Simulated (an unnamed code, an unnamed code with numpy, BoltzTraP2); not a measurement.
# Strain and the band edges of AlP

Aim: how do the band edges of AlP move and split under small strains?

Calculated with the unnamed code; DFT LDA, scalar-relativistic, plane waves, PAW.

Report form: the programs' logs are mostly left out.

The database entry behind the starting cell differs from later determinations by our own check (0.1 to 0.3 % short, probably kX units), so it need not match the best structure at ambient conditions.

### Step 1. The structure

The structure is cubic, space group F-43m (No. 216). The conventional cell has a = 5.451 Å, b = 5.451 Å, c = 5.451 Å, α = 90.00°, β = 90.00°, γ = 90.00°. Nearest to Al lie 4 P at 2.36 Å. Nearest to P lie 4 Al at 2.36 Å. Farther neighbours are not listed.

### Step 2. The cell as tabulated

The cell keeps its given size, so that the results do not carry the functional's error in volume. Symmetry or small forces leave the ions in place.

input.yaml reads:

```yaml
crystal:
  lattice:
    - [0.0, 2.7255, 2.7255]
    - [2.7255, 0.0, 2.7255]
    - [2.7255, 2.7255, 0.0]
  atoms:
    - { symbol: Al, position: [0.0, 0.0, 0.0] }
    - { symbol: P, position: [0.75, 0.75, 0.75] }
kpoints:
  mp_grid: { grid: [8, 8, 8] }
hamiltonian:
  xc: lda
scf:
  occupations: { method: gaussian, width: 0.02 }
output:
  forces: true
  stress: true
  eigenvalues: true
  populations: true
  write_density: true
  write_potential: true
  elf: true
  volumetric_format: npy
```

On the command line:

```sh
> dft run input.yaml --threads 2 --pin off --max-ram 5120MiB --backend cpu --events-out ev --progress --plain --runs-dir out
```

It took 0.97 s on 2 threads of Arm Neoverse V1, shared host; peak memory 0.27 GiB; 1.8 s of CPU time.

This step gave:

| Property | Result |
| --- | --- |
| free energy | -1240.0404 eV |
| pressure | -0.8308 GPa |
| energy per atom | -620.0202 eV |
| volume per atom | 20.25 Å³ |
| VBM k | 0, 0, 0 |
| CBM k | 0, -0.5, -0.5 |
| gap on the ground-state mesh | 1.437 eV |
| direct gap on the ground-state mesh | 3.148 eV |

At this level the gap is 1.44 eV on the k-mesh of the self-consistent run, which can miss the band edges.

### Step 3. Curvature at the band edges

Central differences along 13 directions give the curvature at each extremum. Two step lengths are used, which the caption names.

input.yaml, the sections that differ from step 2:

```yaml
scf:
  occupations: { method: gaussian, width: 0.01 }
  n_extra_bands: 8
output:
  eigenvalues: true
  eigenstates:
    kpoints:
      - [0.0, -0.5, -0.5]
      - [0.0, -0.496529786, -0.496529786]
      - [0.003470214, -0.5, -0.496529786]
      - [0.003470214, -0.496529786, -0.5]
      - [0.002453812, -0.497546188, -0.495092376]
      - [-0.002453812, -0.497546188, -0.5]
      - [0.002453812, -0.495092376, -0.497546188]
      - [-0.002453812, -0.5, -0.497546188]
      [... 98 more points cut here ...]
checkpoint:
  read: start.run
  write: ck
  compress: false
  write_wavefunctions: false
  write_every: 100000
# crystal, kpoints, hamiltonian: as in step 2
```

The job ended after 2.5 s (2 threads; peak memory 0.26 GiB; 4.7 s of CPU time).

This step gave:

| Property | Result |
| --- | --- |
| gap | 1.438 eV |
| least direct gap at the extrema | 3.148 eV |

Principal masses from central differences at 0.008 and 0.03 1/Å; none where several bands meet, where no mass tensor could be fitted or where the gap at the point is too small for a parabola. Band extrema:

```csv
band,point,k1,k2,k3,valleys in the zone,degeneracy,E - E_VBM (eV),direct gap there (eV),m1 (m_e),m2 (m_e),m3 (m_e),DOS mass of one valley (m_e),conductivity mass (m_e),non-parabolicity (1/eV)
conduction,X,0,-0.5,-0.5,3,1,1.438,3.562,0.243,0.243,0.78,0.358,0.315,-
valence,Γ,0,0,0,1,3,0,3.148,-,-,-,-,-,-
```

The refined gap is 1.438 eV, within a few meV of the value on the ground-state mesh. The valence top is threefold here, which spin–orbit coupling would split.

### Step 4. Strained cell: uniform, +0.5 %

Uniform scaling of the cell gives the volume potentials and the stiffness against it.

The cell differs from the one that the last finished run ended in (a 3.854 → 3.874 Å, b 3.854 → 3.874 Å, c 3.854 → 3.874 Å).

input.yaml, the sections that differ from step 3:

```yaml
crystal:
  lattice:
    - [0.0, 2.7391275, 2.7391275]
    - [2.7391275, 0.0, 2.7391275]
    - [2.7391275, 2.7391275, 0.0]
  atoms:
    - { symbol: Al, position: [0.0, 0.0, 0.0] }
    - { symbol: P, position: [0.75, 0.75, 0.75] }
output:
  forces: true
  stress: true
  eigenvalues: true
  eigenstates:
    kpoints: [[0.0, 0.5, 0.5], [0.5, 0.0, 0.5], [0.5, 0.5, 0.0], [0.0, 0.0, 0.0]]
  write_potential: true
  volumetric_format: npy
# kpoints, hamiltonian, scf: as in step 3
# checkpoint: removed
```

The job ended after 1.7 s (2 threads; peak memory 0.28 GiB).

From the run's Fermi level; bands 1 to 4 are filled. Levels at the listed points:

```csv
k1,k2,k3,band 2 (eV),band 3 (eV),band 4 (eV),band 5 (eV),band 6 (eV),band 7 (eV)
0,0.5,0.5,-6.051,-2.827,-2.827,0.7328,1.602,10.06
0.5,0,0.5,-6.051,-2.827,-2.827,0.7328,1.602,10.06
0.5,0.5,0,-6.051,-2.827,-2.827,0.7328,1.602,10.06
0,0,0,-0.7328,-0.7328,-0.7328,2.288,3.728,3.728
```

The pressure is -2.09 GPa.

The run ends at a pressure of -2.09 GPa.

### Step 5. Strained cell: uniform, -0.5 %

The same strain reversed: the difference of the two runs gives the linear term.

The cell differs from the one that the last finished run ended in (a 3.874 → 3.835 Å, b 3.874 → 3.835 Å, c 3.874 → 3.835 Å).

Changes to input.yaml since step 4:

```diff
@@ -2,5 +2,5 @@
   lattice:
-    - [0.0, 2.7391275, 2.7391275]
-    - [2.7391275, 0.0, 2.7391275]
-    - [2.7391275, 2.7391275, 0.0]
+    - [0.0, 2.7118725, 2.7118725]
+    - [2.7118725, 0.0, 2.7118725]
+    - [2.7118725, 2.7118725, 0.0]
   atoms:
```

Run time: 1.2 s. Hardware: 2 threads; peak memory 0.28 GiB.

From the run's Fermi level; bands 1 to 4 are filled. Levels at the listed points:

```csv
k1,k2,k3,band 2 (eV),band 3 (eV),band 4 (eV),band 5 (eV),band 6 (eV),band 7 (eV)
0,0.5,0.5,-6.124,-2.86,-2.86,0.7043,1.622,10.34
0.5,0,0.5,-6.124,-2.86,-2.86,0.7043,1.622,10.34
0.5,0.5,0,-6.124,-2.86,-2.86,0.7043,1.622,10.34
0,0,0,-0.7043,-0.7043,-0.7043,2.572,3.799,3.799
```

The pressure is 0.51 GPa.

The run ends at a pressure of 0.51 GPa.

### Step 6. Strained cell: along z, +0.5 %

A stretch along z lowers the symmetry: it can split degenerate edges and shift valleys on the z axis against those on x and y.

The cell differs from the one that the last finished run ended in (a 3.835 → 3.864 Å, b 3.835 → 3.864 Å, c 3.835 → 3.854 Å).

Changes to input.yaml since step 5:

```diff
@@ -2,5 +2,5 @@
   lattice:
-    - [0.0, 2.7118725, 2.7118725]
-    - [2.7118725, 0.0, 2.7118725]
-    - [2.7118725, 2.7118725, 0.0]
+    - [0.0, 2.7255, 2.7391275]
+    - [2.7255, 0.0, 2.7391275]
+    - [2.7255, 2.7255, 0.0]
   atoms:
```

It took 2.1 s on 2 threads; peak memory 0.3 GiB.

From the run's Fermi level; bands 1 to 4 are filled. Levels at the listed points:

```csv
k1,k2,k3,band 2 (eV),band 3 (eV),band 4 (eV),band 5 (eV),band 6 (eV),band 7 (eV)
0,0.5,0.5,-6.063,-2.849,-2.849,0.7152,1.594,10.1
0.5,0,0.5,-6.063,-2.849,-2.849,0.7152,1.594,10.1
0.5,0.5,0,-6.097,-2.814,-2.814,0.7413,1.639,10.16
0,0,0,-0.739,-0.7152,-0.7152,2.382,3.75,3.75
```

The run ends at a pressure of -1.26 GPa.

### Step 7. Strained cell: along z, -0.5 %

The cell differs from the one that the last finished run ended in (a 3.864 → 3.845 Å, b 3.864 → 3.845 Å, γ 59.8 → 60.2°).

Changes to input.yaml since step 6:

```diff
@@ -2,4 +2,4 @@
   lattice:
-    - [0.0, 2.7255, 2.7391275]
-    - [2.7255, 0.0, 2.7391275]
+    - [0.0, 2.7255, 2.7118725]
+    - [2.7255, 0.0, 2.7118725]
     - [2.7255, 2.7255, 0.0]
```

Elapsed: 2 s, on 2 threads; peak memory 0.29 GiB.

From the run's Fermi level; bands 1 to 4 are filled. Levels at the listed points:

```csv
k1,k2,k3,band 2 (eV),band 3 (eV),band 4 (eV),band 5 (eV),band 6 (eV),band 7 (eV)
0,0.5,0.5,-6.11,-2.837,-2.836,0.7237,1.632,10.2
0.5,0,0.5,-6.11,-2.837,-2.836,0.7237,1.632,10.2
0.5,0.5,0,-6.075,-2.872,-2.872,0.6973,1.586,10.24
0,0,0,-0.7209,-0.7209,-0.6973,2.478,3.772,3.778
```

The run ends at a pressure of -0.39 GPa.

### Step 8. Strained cell: shear along [111], +0.5 %

A shear along [111] gives the trigonal potential and C44. The ions follow it, since the sublattices can shift against each other.

The cell differs from the one that the last finished run ended in (a 3.845 → 3.874 Å, b 3.845 → 3.874 Å, c 3.854 → 3.874 Å, α 59.9 → 59.3°, β 59.9 → 59.3°, γ 60.2 → 59.3°).

input.yaml, the sections that differ from step 7:

```yaml
crystal:
  lattice:
    - [0.027255, 2.7391275, 2.7391275]
    - [2.7391275, 0.027255, 2.7391275]
    - [2.7391275, 2.7391275, 0.027255]
  atoms:
    - { symbol: Al, position: [0.0, 0.0, 0.0] }
    - { symbol: P, position: [0.75, 0.75, 0.75] }
relax:
  adjacent_minimum: "off"
  f_tol: 0.002
  max_steps: 30
# kpoints, hamiltonian, scf, output: as in step 7
```

Elapsed: 5.5 s, on 2 threads; peak memory 0.32 GiB.

From the run's Fermi level; bands 1 to 4 are filled. Levels at the listed points:

```csv
k1,k2,k3,band 2 (eV),band 3 (eV),band 4 (eV),band 5 (eV),band 6 (eV),band 7 (eV)
0,0.5,0.5,-6.105,-2.921,-2.801,0.6944,1.6,10.16
0.5,0,0.5,-6.105,-2.921,-2.801,0.6944,1.6,10.16
0.5,0.5,0,-6.105,-2.921,-2.801,0.6944,1.6,10.16
0,0,0,-0.8209,-0.6943,-0.6943,2.391,3.642,3.808
```

The relaxation ends 0.5 meV an atom lower, with a largest force component of 3.8e-4 eV/Å.

### Step 9. Strained cell: shear along [111], -0.5 %

The cell differs from the one that the last finished run ended in (a 3.874 → 3.835 Å, b 3.874 → 3.835 Å, c 3.874 → 3.835 Å, α 59.3 → 60.7°, β 59.3 → 60.7°, γ 59.3 → 60.7°).

Changes to input.yaml since step 8:

```diff
@@ -2,5 +2,5 @@
   lattice:
-    - [0.027255, 2.7391275, 2.7391275]
-    - [2.7391275, 0.027255, 2.7391275]
-    - [2.7391275, 2.7391275, 0.027255]
+    - [-0.027255, 2.7118725, 2.7118725]
+    - [2.7118725, -0.027255, 2.7118725]
+    - [2.7118725, 2.7118725, -0.027255]
   atoms:
```

The job ended after 5.4 s (2 threads; peak memory 0.32 GiB).

From the run's Fermi level; bands 1 to 4 are filled. Levels at the listed points:

```csv
k1,k2,k3,band 2 (eV),band 3 (eV),band 4 (eV),band 5 (eV),band 6 (eV),band 7 (eV)
0,0.5,0.5,-6.125,-2.942,-2.819,0.6744,1.581,10.12
0.5,0,0.5,-6.125,-2.942,-2.819,0.6744,1.581,10.12
0.5,0.5,0,-6.125,-2.942,-2.819,0.6744,1.581,10.12
0,0,0,-0.7972,-0.7972,-0.6743,2.375,3.664,3.664
```

The relaxation ends 0.5 meV an atom lower, with a largest force component of 4.5e-4 eV/Å.

### Step 10. Deformation potentials

Levels of different cells share no zero. Differences between bands need none; single edges are taken against the potential at the nuclei.

This step: DFT LDA, scalar-relativistic, plane waves, PAW (unnamed code with numpy post-processing).

Numbers from this step:

```yaml
bulk_modulus: 86.7 GPa
conduction_volume_potential: 3.157 eV, from the electrostatic potential at the nuclei
valence_volume_potential: 1.256 eV, from the electrostatic potential at the nuclei
c11: 129.4 GPa
c12: 65.2 GPa
c44: 61.4 GPa
shear_deformation_potential_b: -1.58 eV (Bir-Pikus, valence band at Γ)
shear_deformation_potential_d: -4.801 eV (Bir-Pikus, valence band at Γ)
u_of_the_x_valleys: 5.246 eV, Herring-Vogt Xi_u of that conduction valley
volume_deformation_potential_of_the_gap: 1.902 eV, dE_gap/dlnV
pressure_coefficient_of_the_gap: -21.9 meV/GPa
```

Central differences at +-0.005; hydro per unit volume strain; trig: xy = yz = xz; mean over a degenerate set; potential at the nuclei: smooth potential under a Gaussian of 0.2 Å, mean over atoms; neither reference gives absolute potentials. Deformation, by row:

```csv
strain,band,point,kx (Å⁻¹),ky (Å⁻¹),kz (Å⁻¹),"dE/d(strain), from the electrostatic potential at the nuclei (eV)",the same from the deepest semicore band (eV),lowest branch less the mean (eV),highest branch less the mean (eV)
hydro,conduction,X,-1.153,0,0,3.157,-,-,-
hydro,valence,Γ,0,0,0,1.256,-,0,0
zz,conduction,X,-1.153,0,0,1.412,-,-,-
zz,conduction,X,0,0,-1.153,6.658,-,-,-
zz,valence,Γ,0,0,0,1.255,-,-3.161,1.58
trig,conduction,X,-1.153,0,0,0.016,-,-,-
trig,valence,Γ,0,0,0,-0.002,-,-16.63,8.316
```

One per cent more volume, by uniform scaling, moves the gap of 1.44 eV by +19 meV.

### Step 11. Summary of results

```yaml
bulk_modulus: 86.7 GPa
conduction_volume_potential: 3.157 eV, from the electrostatic potential at the nuclei
valence_volume_potential: 1.256 eV, from the electrostatic potential at the nuclei
c11: 129.4 GPa
c12: 65.2 GPa
c44: 61.4 GPa
shear_deformation_potential_b: -1.58 eV (Bir-Pikus, valence band at Γ)
shear_deformation_potential_d: -4.801 eV (Bir-Pikus, valence band at Γ)
u_of_the_x_valleys: 5.246 eV, Herring-Vogt Xi_u of that conduction valley
volume_deformation_potential_of_the_gap: 1.902 eV, dE_gap/dlnV
pressure_coefficient_of_the_gap: -21.9 meV/GPa
```

What this shows: The gap changes by 1.90 eV per unit of uniform volume strain, and by -22 meV per GPa of hydrostatic pressure. Uniform shrinking of the cell narrows the gap. A stretch along a cube axis splits the equivalent conduction valleys, which repopulates them and changes the conductivity mass. Differences between bands need no reference. Shifts of a single edge depend on the reference, and the one used here is not absolute. Without spin–orbit coupling the valence top is threefold; the coupling would split off one band and change the heavy-hole masses.

[Launcher and loader lines and one remark on files are left out of these logs.]

[Logs are printed without paths, hosts, clocks, repeated set-up lines and the standing remarks that a program may print on its own settings, such as how far it seeks lower states.]

[Hosts, paths, dates, database ids (printed as entryN), source tags and the programs' standing remarks are cut or masked in the printed files.]
